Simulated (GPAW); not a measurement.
# Dielectric function and optical constants of RbCl

Wanted: where RbCl starts to absorb, how strongly, and its refractive index. The cell comes from an older database entry, whose edges can differ from later determinations, mostly by under a per cent.

Program: GPAW 26.7.0. Level of theory: DFT, LDA, plane-wave PAW (GPAW data sets), scalar-relativistic, RPA, optical limit. Results are calculated unless marked as measured.

The database entry behind the starting cell differs from later determinations by our own check (about 0.5 % short), so it need not match the best structure at ambient conditions.

## Step 1: Set-up

It takes space group Fm-3m (No. 225, cubic). The conventional cell has a = 6.548 Å, b = 6.548 Å, c = 6.548 Å, α = 90.00°, β = 90.00°, γ = 90.00°. Nearest to Rb lie 6 Cl at 3.27 Å. Nearest to Cl lie 6 Rb at 3.27 Å. Farther neighbours and most contacts between anions are not listed.

## Step 2: Ground state

The self-consistent density comes first; it also tells whether there is a gap, which decides the occupations and the need for a Drude term.

This step: DFT, LDA, plane-wave PAW (GPAW data sets), scalar-relativistic, ground state (GPAW 26.7.0).

gs.py reads:

```python
from ase import Atoms
from ase.dft.bandgap import bandgap
from gpaw import GPAW, PW, FermiDirac

atoms = Atoms(['Rb', 'Cl'],
              cell=[[0.000000000000, 3.274000000000, 3.274000000000],
                    [3.274000000000, 0.000000000000, 3.274000000000],
                    [3.274000000000, 3.274000000000, 0.000000000000]],
              scaled_positions=[[0.000000000000, 0.000000000000, 0.000000000000],
                                [0.500000000000, 0.500000000000, 0.500000000000]],
              pbc=[True, True, True])
atoms.calc = GPAW(mode=PW(450), xc='LDA', kpts={'size': (6, 6, 6), 'gamma': True},
                  occupations=FermiDirac(0.05), maxiter=150, txt='gs.txt')
print('energy (eV)', atoms.get_potential_energy())
print('Fermi level (eV)', atoms.calc.get_fermi_level())
print('valence electrons', atoms.calc.get_number_of_electrons())
print('gap (eV)', bandgap(atoms.calc, output=None)[0])
print('direct gap (eV)', bandgap(atoms.calc, direct=True, output=None)[0])
atoms.calc.write('gs.gpw')
```

On the command line:

```bash
$ OMP_NUM_THREADS=1 python gs.py
```

Numbers of over 12 decimals in the logs are rounded to 6 here.

The program printed:

```text
__  _  _
 | _ |_)|_||  |
 |__||  | ||/\| - 26.7.0

Versions:
  Python: 3.12.14
  ASE:    3.29.0
  Numpy:  2.5.5
  Scipy:  1.18.1
  Libxc:  7.0.0

Input parameters:
  mode=PW(ecut=450.000000),
  kpts=MonkhorstPack(size=(6, 6, 6), gamma=True),
  maxiter=150,
  occupations=Occupations(name='fermi-dirac', width=0.05, fixmagmom=False),
  xc=XC(name='LDA')

Diagonalizing LCAO Hamiltonian
Converting LCAO to pw mode

                 Cl

       Rb

Atoms  # Å, Bohr magnetons
|   | symbol |        x |        y |        z |    initial magnetic moments |
| 0 |     Rb | 0.000000 | 0.000000 | 0.000000 | ( 0.0000,  0.0000,  0.0000) |
| 1 |     Cl | 3.274000 | 3.274000 | 3.274000 | ( 0.0000,  0.0000,  0.0000) |

Unit cell  # Å
| periodic |        x |        y |        z |  lengths |    angles |
|      yes | 0.000000 | 3.274000 | 3.274000 | 4.630135 | 60.000000 |
|      yes | 3.274000 | 0.000000 | 3.274000 | 4.630135 | 60.000000 |
|      yes | 3.274000 | 3.274000 | 0.000000 | 4.630135 | 60.000000 |

Number of symmetries: 48
Symmetry operations  # r_c * U_cc + t_c -> r_c
|    | kind |            matrix            |
|  0 |  σ   |  1, 0, 0,  1, 0,-1,  1,-1, 0 |
|  1 |  C2  |  1, 0, 0,  1,-1, 0,  1, 0,-1 |
|  2 |  E   |  1, 0, 0,  0, 1, 0,  0, 0, 1 |
|  3 |  σ   |  1, 0, 0,  0, 0, 1,  0, 1, 0 |
|  4 |  C4  |  1, 0,-1,  1, 0, 0,  1,-1, 0 |
|  5 |  S6  |  1, 0,-1,  1,-1, 0,  1, 0, 0 |
|  6 |  σ   |  1, 0,-1,  0, 1,-1,  0, 0,-1 |
|  7 |  C3  |  1, 0,-1,  0, 0,-1,  0, 1,-1 |
|  8 |  S6  |  1,-1, 0,  1, 0, 0,  1, 0,-1 |
|  9 |  C4  |  1,-1, 0,  1, 0,-1,  1, 0, 0 |
| 10 |  C3  |  1,-1, 0,  0,-1, 1,  0,-1, 0 |
| 11 |  σ   |  1,-1, 0,  0,-1, 0,  0,-1, 1 |
| 12 |  σ   |  0, 1, 0,  1, 0, 0,  0, 0, 1 |
| 13 |  C4  |  0, 1, 0,  0, 1,-1, -1, 1, 0 |
| 14 |  C3  |  0, 1, 0,  0, 0, 1,  1, 0, 0 |
| 15 |  S6  |  0, 1, 0, -1, 1, 0,  0, 1,-1 |
| 16 |  C2  |  0, 1,-1,  1, 0,-1,  0, 0,-1 |
| 17 |  σ   |  0, 1,-1,  0, 1, 0, -1, 1, 0 |
| 18 |  S4  |  0, 1,-1,  0, 0,-1,  1, 0,-1 |
| 19 |  C4  |  0, 1,-1, -1, 1, 0,  0, 1, 0 |
| 20 |  C3  |  0, 0, 1,  1, 0, 0,  0, 1, 0 |
| 21 |  σ   |  0, 0, 1,  0, 1, 0,  1, 0, 0 |
| 22 |  S6  |  0, 0, 1,  0,-1, 1, -1, 0, 1 |
| 23 |  C4  |  0, 0, 1, -1, 0, 1,  0,-1, 1 |
| 24 |  S4  |  0, 0,-1,  1, 0,-1,  0, 1,-1 |
| 25 |  C3  |  0, 0,-1,  0, 1,-1,  1, 0,-1 |
| 26 |  C2  |  0, 0,-1,  0,-1, 0, -1, 0, 0 |
| 27 |  S6  |  0, 0,-1, -1, 0, 0,  0,-1, 0 |
| 28 |  S4  |  0,-1, 1,  1,-1, 0,  0,-1, 0 |
| 29 |  C4  |  0,-1, 1,  0, 0, 1, -1, 0, 1 |
| 30 |  C2  |  0,-1, 1,  0,-1, 0,  1,-1, 0 |
| 31 |  σ   |  0,-1, 1, -1, 0, 1,  0, 0, 1 |
| 32 |  C3  |  0,-1, 0,  1,-1, 0,  0,-1, 1 |
| 33 |  S6  |  0,-1, 0,  0, 0,-1, -1, 0, 0 |
| 34 |  S4  |  0,-1, 0,  0,-1, 1,  1,-1, 0 |
| 35 |  C2  |  0,-1, 0, -1, 0, 0,  0, 0,-1 |
| 36 |  C2  | -1, 1, 0,  0, 1, 0,  0, 1,-1 |
| 37 |  S6  | -1, 1, 0,  0, 1,-1,  0, 1, 0 |
| 38 |  S4  | -1, 1, 0, -1, 0, 1, -1, 0, 0 |
| 39 |  C3  | -1, 1, 0, -1, 0, 0, -1, 0, 1 |
| 40 |  S6  | -1, 0, 1,  0, 0, 1,  0,-1, 1 |
| 41 |  C2  | -1, 0, 1,  0,-1, 1,  0, 0, 1 |
| 42 |  C3  | -1, 0, 1, -1, 1, 0, -1, 0, 0 |
| 43 |  S4  | -1, 0, 1, -1, 0, 0, -1, 1, 0 |
| 44 |  C2  | -1, 0, 0,  0, 0,-1,  0,-1, 0 |
| 45 |  i   | -1, 0, 0,  0,-1, 0,  0, 0,-1 |
| 46 |  σ   | -1, 0, 0, -1, 1, 0, -1, 0, 1 |
| 47 |  C2  | -1, 0, 0, -1, 0, 1, -1, 1, 0 |

BZ-sampling:
  Number of BZ points: 216
  Number of IBZ points: 16

  Monkhorst-Pack size: [6, 6, 6]
  Monkhorst-Pack shift: [0.083333, 0.083333, 0.083333]

K-points  # in reciprocal-cell coordinates
|     |                                coordinates |     weight |
|   0 | (  0.00000000,   0.00000000,   0.00000000) | 0.00462963 |
|   1 | (  0.16666667,   0.16666667,   0.00000000) | 0.02777778 |
|   2 | (  0.16666667,   0.16666667,   0.16666667) | 0.03703704 |
|   3 | (  0.33333333,   0.16666667,   0.16666667) | 0.05555556 |
|   4 | (  0.33333333,   0.33333333,  -0.33333333) | 0.05555556 |
|   5 | (  0.33333333,   0.33333333,   0.00000000) | 0.02777778 |
|   6 | (  0.33333333,   0.33333333,   0.16666667) | 0.11111111 |
|   7 | (  0.33333333,   0.33333333,   0.33333333) | 0.03703704 |
|   8 | (  0.50000000,   0.33333333,  -0.33333333) | 0.11111111 |
|   9 | (  0.50000000,   0.33333333,  -0.16666667) | 0.05555556 |
| ... |                                            |            |
|  15 | (  0.50000000,   0.50000000,   0.50000000) | 0.01851852 |

Plane wave coefficients: 1536
Cutoff: 450.000000 eV

Spin-components: 1 (collinear spins)
Bands:           9
Projectors:      10
Spin-degeneracy: 2
Datatype:        complex128

Parallelization:
  kpt:    1
  domain: 1
  band:   1

Density:
  Valence electrons: 16.0
  Components: 1
  Grid points: [24 24 24]
  Charge: 0.0  # |e|

Potential:
  Grid points: [24 24 24]

species:
  Rb:
    name:    Rubidium
    id:
    Z:       37.0
    valence: 9
    core:    28
    charge:  0.0  # [|e|]
    compensation charges:
      type: gauss
      rc: 0.38  # [Å]
      lmax: 2
    cutoffs:
      filter: 2.43  # [Å]
      core: 1.99  # [Å]
    projectors
    | kind |    occ | energy [eV] | rcut [Å] |
    |   4s |  2.000 |     -31.956 |    1.376 |
    |   5s |  1.000 |      -2.362 |    1.376 |
    |   4p |  6.000 |     -16.035 |    1.270 |
    |    p |        |      11.177 |    1.270 |
    |    d |        |       0.000 |    1.217 |

    Using partial waves for Rb as LCAO basis

  Cl:
    name:    Chlorine
    id:
    Z:       17.0
    valence: 7
    core:    10
    charge:  0.0  # [|e|]
    compensation charges:
      type: gauss
      rc: 0.25  # [Å]
      lmax: 2
    cutoffs:
      filter: 1.40  # [Å]
      core: 1.49  # [Å]
    projectors
    | kind |    occ | energy [eV] | rcut [Å] |
    |   3s |  2.000 |     -20.688 |    0.794 |
    |   3p |  5.000 |      -8.701 |    0.794 |
    |    s |        |       6.523 |    0.794 |
    |    p |        |      18.511 |    0.794 |
    |    d |        |       0.000 |    0.794 |

    Using partial waves for Cl as LCAO basis

Reference energy: -93525.886344  # eV

eigensolver:
  PPCG
  Converge bands: occupied
  niter=2

density mixing:
  MSR1-Mixer
  Pratt-step length: 0.05
  Maximum mixing coefficient: 0.75
  Old densities: 10
  SVD Regularization: 0.005
  Good broyden scale: 1.0
  Trust region scale: 1.0
  Backstep threshold: 4.0
  History deletion threshold: 6.0
  Fourier metric: weight=20.0, sigma=0.015

occupation numbers:
  Fermi-Dirac:
    width: 0.0500  # eV

poisson solver:
  ecut: 3600.000000  # eV

xc functional:
  name: None

convergence criteria:
- Maximum [total energy] change in last 3 cyles: 0.0005 eV / valence electron
- Maximum integral of absolute [dens]ity change: 0.0001 electrons / valence electron
- Maximum integral of absolute [eigenst]ate change: 4e-08 eV^2 / valence electron
maximum number of iterations: 150

SCF iterations
|iter     |      energy | eigst |  dens |
|iter:   1||   -7.433384 | -0.89 |       |
|iter:   2||   -7.388123 | -2.66 | -1.27 |
|iter:   3||   -7.205537 | -1.59 | -1.31 |
|iter:   4||   -7.204193 | -3.13 | -1.74 |
|iter:   5||   -7.204445c| -4.22 | -2.17 |
|iter:   6||   -7.204481c| -5.51 | -2.96 |
|iter:   7||   -7.204483c| -6.80 | -3.52 |
|iter:   8||   -7.204483c| -7.68c| -4.23c|

Converged in 8 steps
SCF loop duration: 3.670 s (0.459 s/step)
Energy contributions relative to reference atoms: (reference = -93525.886344)

Energy contributions:
  Kinetic:           6.223185
  Coulomb:          -6.193348
  Zero:             -0.033655
  External:          0.000000
  Xc:               -7.200665
  Entropy:          -0.000000
  Spinorbit:         0.000000
  ----------------------------
  Free energy:      -7.204483
  Extrapolated:     -7.204483

dipole moment: (-24.912619, -24.912619, -24.912619)  # |e|*Ang

Fermi level: 1.412
Eigenvalues  # (at kpt = [0.000, 0.000, 0.000])
| band index |      eig [eV] | occ [0-2] |
|          0 |       -24.236 |     2.000 |
|          1 |       -12.358 |     2.000 |
|          2 |        -8.298 |     2.000 |
|          3 |        -8.298 |     2.000 |
|          4 |        -8.298 |     2.000 |
|          5 |        -0.422 |     2.000 |
|          6 |        -0.422 |     2.000 |
|          7 |        -0.422 |     2.000 |
|          8 |         4.175 |     0.000 |

Gap: 4.597 eV
Transition (v -> c):
  (s=0, k=0, n=7, [0.00, 0.00, 0.00]) -> (s=0, k=0, n=8, [0.00, 0.00, 0.00])
No difference between direct/indirect transitions

--- standard output ---
energy (eV) -7.204483
Fermi level (eV) 1.412414
valence electrons 16.0
gap (eV) 4.596766
direct gap (eV) 4.596766
```

Run time: 5 s. Hardware: 1 thread of Arm Neoverse V1, shared host; peak memory 0.15 GiB.

Numbers from this step:

- energy: -7.204 eV
- Fermi energy: 1.412 eV
- gap on the k-mesh: 4.597 eV
- direct gap on the mesh: 4.597 eV
- electrons: 16

There is a gap, 4.60 eV on this mesh (points off the mesh can give less), so no carriers' term is needed.

## Step 3: Bands for the response

The response needs many more empty bands than the density does.

This step: DFT, LDA, plane-wave PAW (GPAW data sets), scalar-relativistic, bands at fixed density (GPAW 26.7.0).

nscf.py reads:

```python
from ase.dft.bandgap import bandgap
from gpaw import GPAW, FermiDirac

calc = GPAW('gs.gpw').fixed_density(kpts={'size': (10, 10, 10), 'gamma': True}, nbands=49, convergence={'bands': 43},
                                    occupations=FermiDirac(0.001), txt='nscf.txt')
print('gap (eV)', bandgap(calc, output=None)[0])
print('direct gap (eV)', bandgap(calc, direct=True, output=None)[0])
print('top band over the Fermi level (eV)', min(calc.get_eigenvalues(kpt=k)[42] for k in range(len(calc.get_ibz_k_points()))) - calc.get_fermi_level())
calc.write('full.gpw', mode='all')
```

On the command line:

```bash
$ OMP_NUM_THREADS=1 python nscf.py
```

The program printed:

```text
Diagonalizing LCAO Hamiltonian
Converting LCAO to pw mode
convergence criteria:
- Maximum integral of absolute [eigenst]ate change: 4e-08 eV^2 / valence electron
maximum number of iterations: 150

SCF iterations
|iter     |      energy | eigst |  dens |
|iter:   1||             | +3.75 |       |
|iter:   2||             | +2.43 |       |
|iter:   3||             | +1.39 |       |
|iter:   4||             | +0.12 |       |
|iter:   5||             | -1.02 |       |
|iter:   6||             | -2.01 |       |
|iter:   7||             | -2.92 |       |
|iter:   8||             | -3.81 |       |
|iter:   9||             | -4.57 |       |
|iter:  10||             | -5.22 |       |
|iter:  11||             | -5.80 |       |
|iter:  12||             | -6.33 |       |
|iter:  13||             | -6.88 |       |
|iter:  14||             | -7.46c|       |
SCF steps: 14
  __  _  _
 | _ |_)|_||  |
 |__||  | ||/\| - 26.7.0

Versions:
  Python: 3.12.14
  ASE:    3.29.0
  Numpy:  2.5.5
  Scipy:  1.18.1
  Libxc:  7.0.0

Input parameters:
  mode=PW(ecut=450.000000),
  convergence={'bands': 43},
  gpts=array([24, 24, 24]),
  kpts=MonkhorstPack(size=(10, 10, 10), gamma=True),
  maxiter=150,
  nbands=49,
  occupations=Occupations(name='fermi-dirac', width=0.001, fixmagmom=False),
  parallel={},
  xc=XC(name='LDA')

--- standard output ---
gap (eV) 4.596766
direct gap (eV) 4.596766
top band over the Fermi level (eV) 30.655972
```

It took 86 s on 1 thread; peak memory 0.23 GiB.

## Step 4: Dielectric function, RPA

Local fields let the induced charge screen the field inside the cell, which as a rule lowers ε, most along directions where the density is uneven.

This step: DFT, LDA, plane-wave PAW (GPAW data sets), scalar-relativistic, RPA, optical limit (GPAW 26.7.0).

df.py reads:

```python
from gpaw.response.df import DielectricFunction

df = DielectricFunction('full.gpw', frequencies={'type': 'nonlinear', 'domega0': 0.03, 'omega2': 8},
                        ecut=50,
                        eta=0.2,
                        nbands=43,
                        txt='df.txt')
for direction in ['x']:
    df.get_dielectric_function(xc='RPA', direction=direction, filename=f'df_{direction}.csv')
```

On the command line:

```bash
$ OMP_NUM_THREADS=1 python df.py
```

The program printed:

```text
Using integrator: PointIntegrator
NonLinearFrequencyDescriptor(from 0.000 to 59.487 eV, 487 points)
Nonperiodic BCs:  [False False False]
Using integrator: PointIntegrator
NonLinearFrequencyDescriptor(from 0.000 to 59.487 eV, 487 points)
Nonperiodic BCs:  [False False False]

Calculating chi0 body with:
    Ground state adapter containing:
    Number of spins: 1
    Number of kpoints: 1000
    Number of irreducible kpoints: 47
    Number of completely occupied states: 8
    Number of partially occupied states: 8

    Linear response parametrization:
    q_c: [0.0, 0.0, 0.0]
    Number of frequency points: 487
    Planewave cutoff: 50.0
    Number of bands: 43
    Number of planewaves: 59
    Broadening (eta): 0.2

Integrating chi0 body.

Symmetries of q_c:
    Direct symmetries (Uq -> q): 48
    Indirect symmetries (TUq -> q): 0
In total 48 allowed symmetries.

47 groups of equivalent kpoints. 95.3% reduction.

Integral kind: spectral function

Calculating chi0 optical extensions with:
    Ground state adapter containing:
    Number of spins: 1
    Number of kpoints: 1000
    Number of irreducible kpoints: 47
    Number of completely occupied states: 8
    Number of partially occupied states: 8

    Linear response parametrization:
    Number of frequency points: 487
    Planewave cutoff: 50.0
    Number of bands: 43
    Number of planewaves: 59
    Broadening (eta): 0.2
Integrating chi0 head and wings.

Symmetries of q_c:
    Direct symmetries (Uq -> q): 48
    Indirect symmetries (TUq -> q): 0
In total 48 allowed symmetries.

47 groups of equivalent kpoints. 95.3% reduction.

Integral kind: spectral function wings
```

Wall time 12 s (1 thread); peak memory 0.3 GiB.

Numbers from this step:

```
electronic dielectric constant ε∞, mean over x, y and z (by symmetry where fewer were run) : 2.298
main peak of Im epsilon, first axis                                                        : 10.23 eV
centre of weight of the strongest loss peak in the window                                  : 11.97 eV
```

Values under the direct gap are tails of Lorentzian lines. Table of Im ε, E ∥ x by photon energy; read off at these points:

photon energy (eV), Im ε, E ∥ x and a bar:
```
     0.00       0.00 
     0.50       0.00 
     1.00       0.01 
     1.50       0.01 
     2.00       0.01 
     2.50       0.02 
     3.00       0.03 
     3.50       0.04 #
     4.00       0.06 #
     4.50       0.15 ##
     5.00       0.43 ######
     5.50       0.68 #########
     6.00       0.91 ############
     6.50       1.15 ###############
     7.00       1.54 ####################
     7.50       2.08 ###########################
     7.67       2.22 #############################
     8.00       1.82 ########################
     8.50       1.06 ##############
     9.00       1.02 #############
     9.50       1.80 #######################
    10.00       2.15 ############################
    10.24       2.32 ##############################
    10.50       2.24 #############################
    11.00       1.87 ########################
    11.50       1.21 ################
    12.00       0.84 ###########
    12.50       0.78 ##########
    13.00       0.77 ##########
    13.50       0.67 #########
    14.00       0.65 ########
    14.50       0.59 ########
```

Re ε, E ∥ x against photon energy:

```csv
photon energy (eV),"Re ε, E ∥ x"
0.0,2.30
0.5,2.30
1.0,2.31
1.5,2.33
2.0,2.36
2.5,2.40
3.0,2.46
3.5,2.54
4.0,2.67
4.5,2.87
5.0,2.94
5.5,2.99
6.0,3.14
6.5,2.99
7.0,2.81
7.5,2.50
8.0,1.47
8.5,1.55
9.0,2.27
9.5,2.50
10.0,1.92
10.5,1.24
11.0,0.494
11.5,0.512
12.0,0.753
12.5,0.955
13.0,1.01
13.5,1.08
14.0,1.15
14.5,1.32
```

Values under the direct gap are tails of Lorentzian lines. Table of loss function −Im 1/ε at q → 0, E ∥ x by energy loss; read off at these points:

energy loss (eV), loss function −Im 1/ε at q → 0, E ∥ x and a bar:
```
     0.00      0.000 
     0.50      0.001 
     1.00      0.001 
     1.50      0.002 
     2.00      0.003 
     2.50      0.003 
     3.00      0.005 
     3.50      0.006 
     4.00      0.009 
     4.50      0.018 #
     5.00      0.048 ##
     5.50      0.073 ###
     6.00      0.085 ###
     6.50      0.112 ####
     7.00      0.150 ######
     7.50      0.196 ########
     8.00      0.332 #############
     8.09      0.347 ##############
     8.50      0.300 ############
     9.00      0.165 #######
     9.50      0.190 ########
    10.00      0.259 ##########
    10.50      0.342 ##############
    11.00      0.500 ####################
    11.50      0.699 ############################
    11.71      0.757 ##############################
    12.00      0.660 ##########################
    12.50      0.513 ####################
    13.00      0.475 ###################
    13.50      0.416 ################
    14.00      0.371 ###############
    14.50      0.283 ###########
```

Table of reflectivity at normal incidence, E ∥ x by photon energy; read off at these points:

```csv
photon energy (eV),"reflectivity at normal incidence, E ∥ x (%)"
0.00,4.20
0.50,4.22
1.00,4.27
1.50,4.36
2.00,4.48
2.50,4.66
3.00,4.91
3.50,5.26
4.00,5.78
4.50,6.66
5.00,7.20
5.50,7.77
6.00,8.80
6.50,8.86
7.00,9.60
7.50,11.3
7.67,11.6
8.00,9.52
8.50,4.75
9.00,6.13
9.50,9.96
10.00,11.2
10.50,12.7
10.88,14.4
11.00,14.2
11.50,9.56
12.00,4.65
12.50,3.26
13.00,3.06
13.50,2.31
14.00,2.14
14.50,1.98
```

Values under the direct gap are tails of Lorentzian lines. Table of Im ε, E ∥ x by photon energy; read off at these points:

```csv
photon energy (eV),without local fields,with local fields
0.00,0,0
0.50,0.00412,0.00303
1.00,0.00848,0.00625
1.50,0.0134,0.00986
2.00,0.0191,0.0142
2.50,0.0265,0.0197
3.00,0.0365,0.0274
3.50,0.0519,0.0395
4.00,0.0813,0.0634
4.50,0.180,0.150
5.00,0.488,0.426
5.50,0.803,0.682
6.00,1.21,0.912
6.50,1.68,1.15
7.00,2.27,1.54
7.50,2.93,2.08
7.61,2.96,2.18
7.67,2.93,2.22
8.00,2.22,1.82
8.50,1.44,1.06
9.00,1.83,1.02
9.50,3.34,1.80
9.62,3.46,2.00
10.00,3.38,2.15
10.24,3.17,2.32
10.50,2.69,2.24
11.00,1.64,1.87
11.50,1.11,1.21
12.00,0.921,0.841
12.50,0.998,0.780
13.00,1.03,0.773
13.50,1.01,0.669
14.00,1.20,0.647
14.50,1.59,0.594
```

Optical constants at common wavelengths, from n + ik = √ε:

```csv
wavelength (nm),n,k,R (%),1/α
1550,1.52,0.002,4.2,76 µm
800,1.53,0.003,4.4,19 µm
633,1.54,0.004,4.5,11 µm
532,1.55,0.006,4.6,7.4 µm
450,1.56,0.007,4.8,4.8 µm
308,1.64,0.020,5.8,1.2 µm
248,1.72,0.124,7.2,159 nm
```

Below the direct gap, k and the depth come from the tails of the Lorentzian lines, not from transitions.

Rows near the edge hang on the gap, which this functional as a rule makes too small, and phonon-assisted absorption is left out.

## Step 5: What came out

| Property | Result |
| --- | --- |
| electronic dielectric constant ε∞, mean over x, y and z (by symmetry where fewer were run) (RPA) | 2.30 |
| main peak of Im epsilon, first axis | 10.2 eV |
| centre of weight of the strongest loss peak in the window, first axis | 12.0 eV |

At this level (LDA, RPA) RbCl has ε∞ = 2.30 and n = 1.52 at 1550 nm, and Im ε peaks at 10.2 eV. On the mesh the gap is 4.60 eV and the least direct gap 4.60 eV. Local fields change the static value along x from 2.71 to 2.30 (-15 %). Distinct maxima of Im ε, read by a parabola through the highest points, lie at 7.69 eV (2.2) and 10.23 eV (2.3). Excitons and phonon-assisted transitions are missing; LDA gaps are as a rule too small, which pulls the onset down and ε∞ up. The sum runs over mesh points, so small or evenly spaced maxima can still be ripples of the mesh.

[Machine, clock and banner lines and Python warnings are left out of the logs.]

[Logs are printed without paths, hosts, clocks, repeated set-up lines and the standing remarks that a program may print on its own settings, such as how far it seeks lower states.]

[Hosts, paths, dates, database ids (printed as entryN), source tags and the programs' standing remarks are cut or masked in the printed files.]
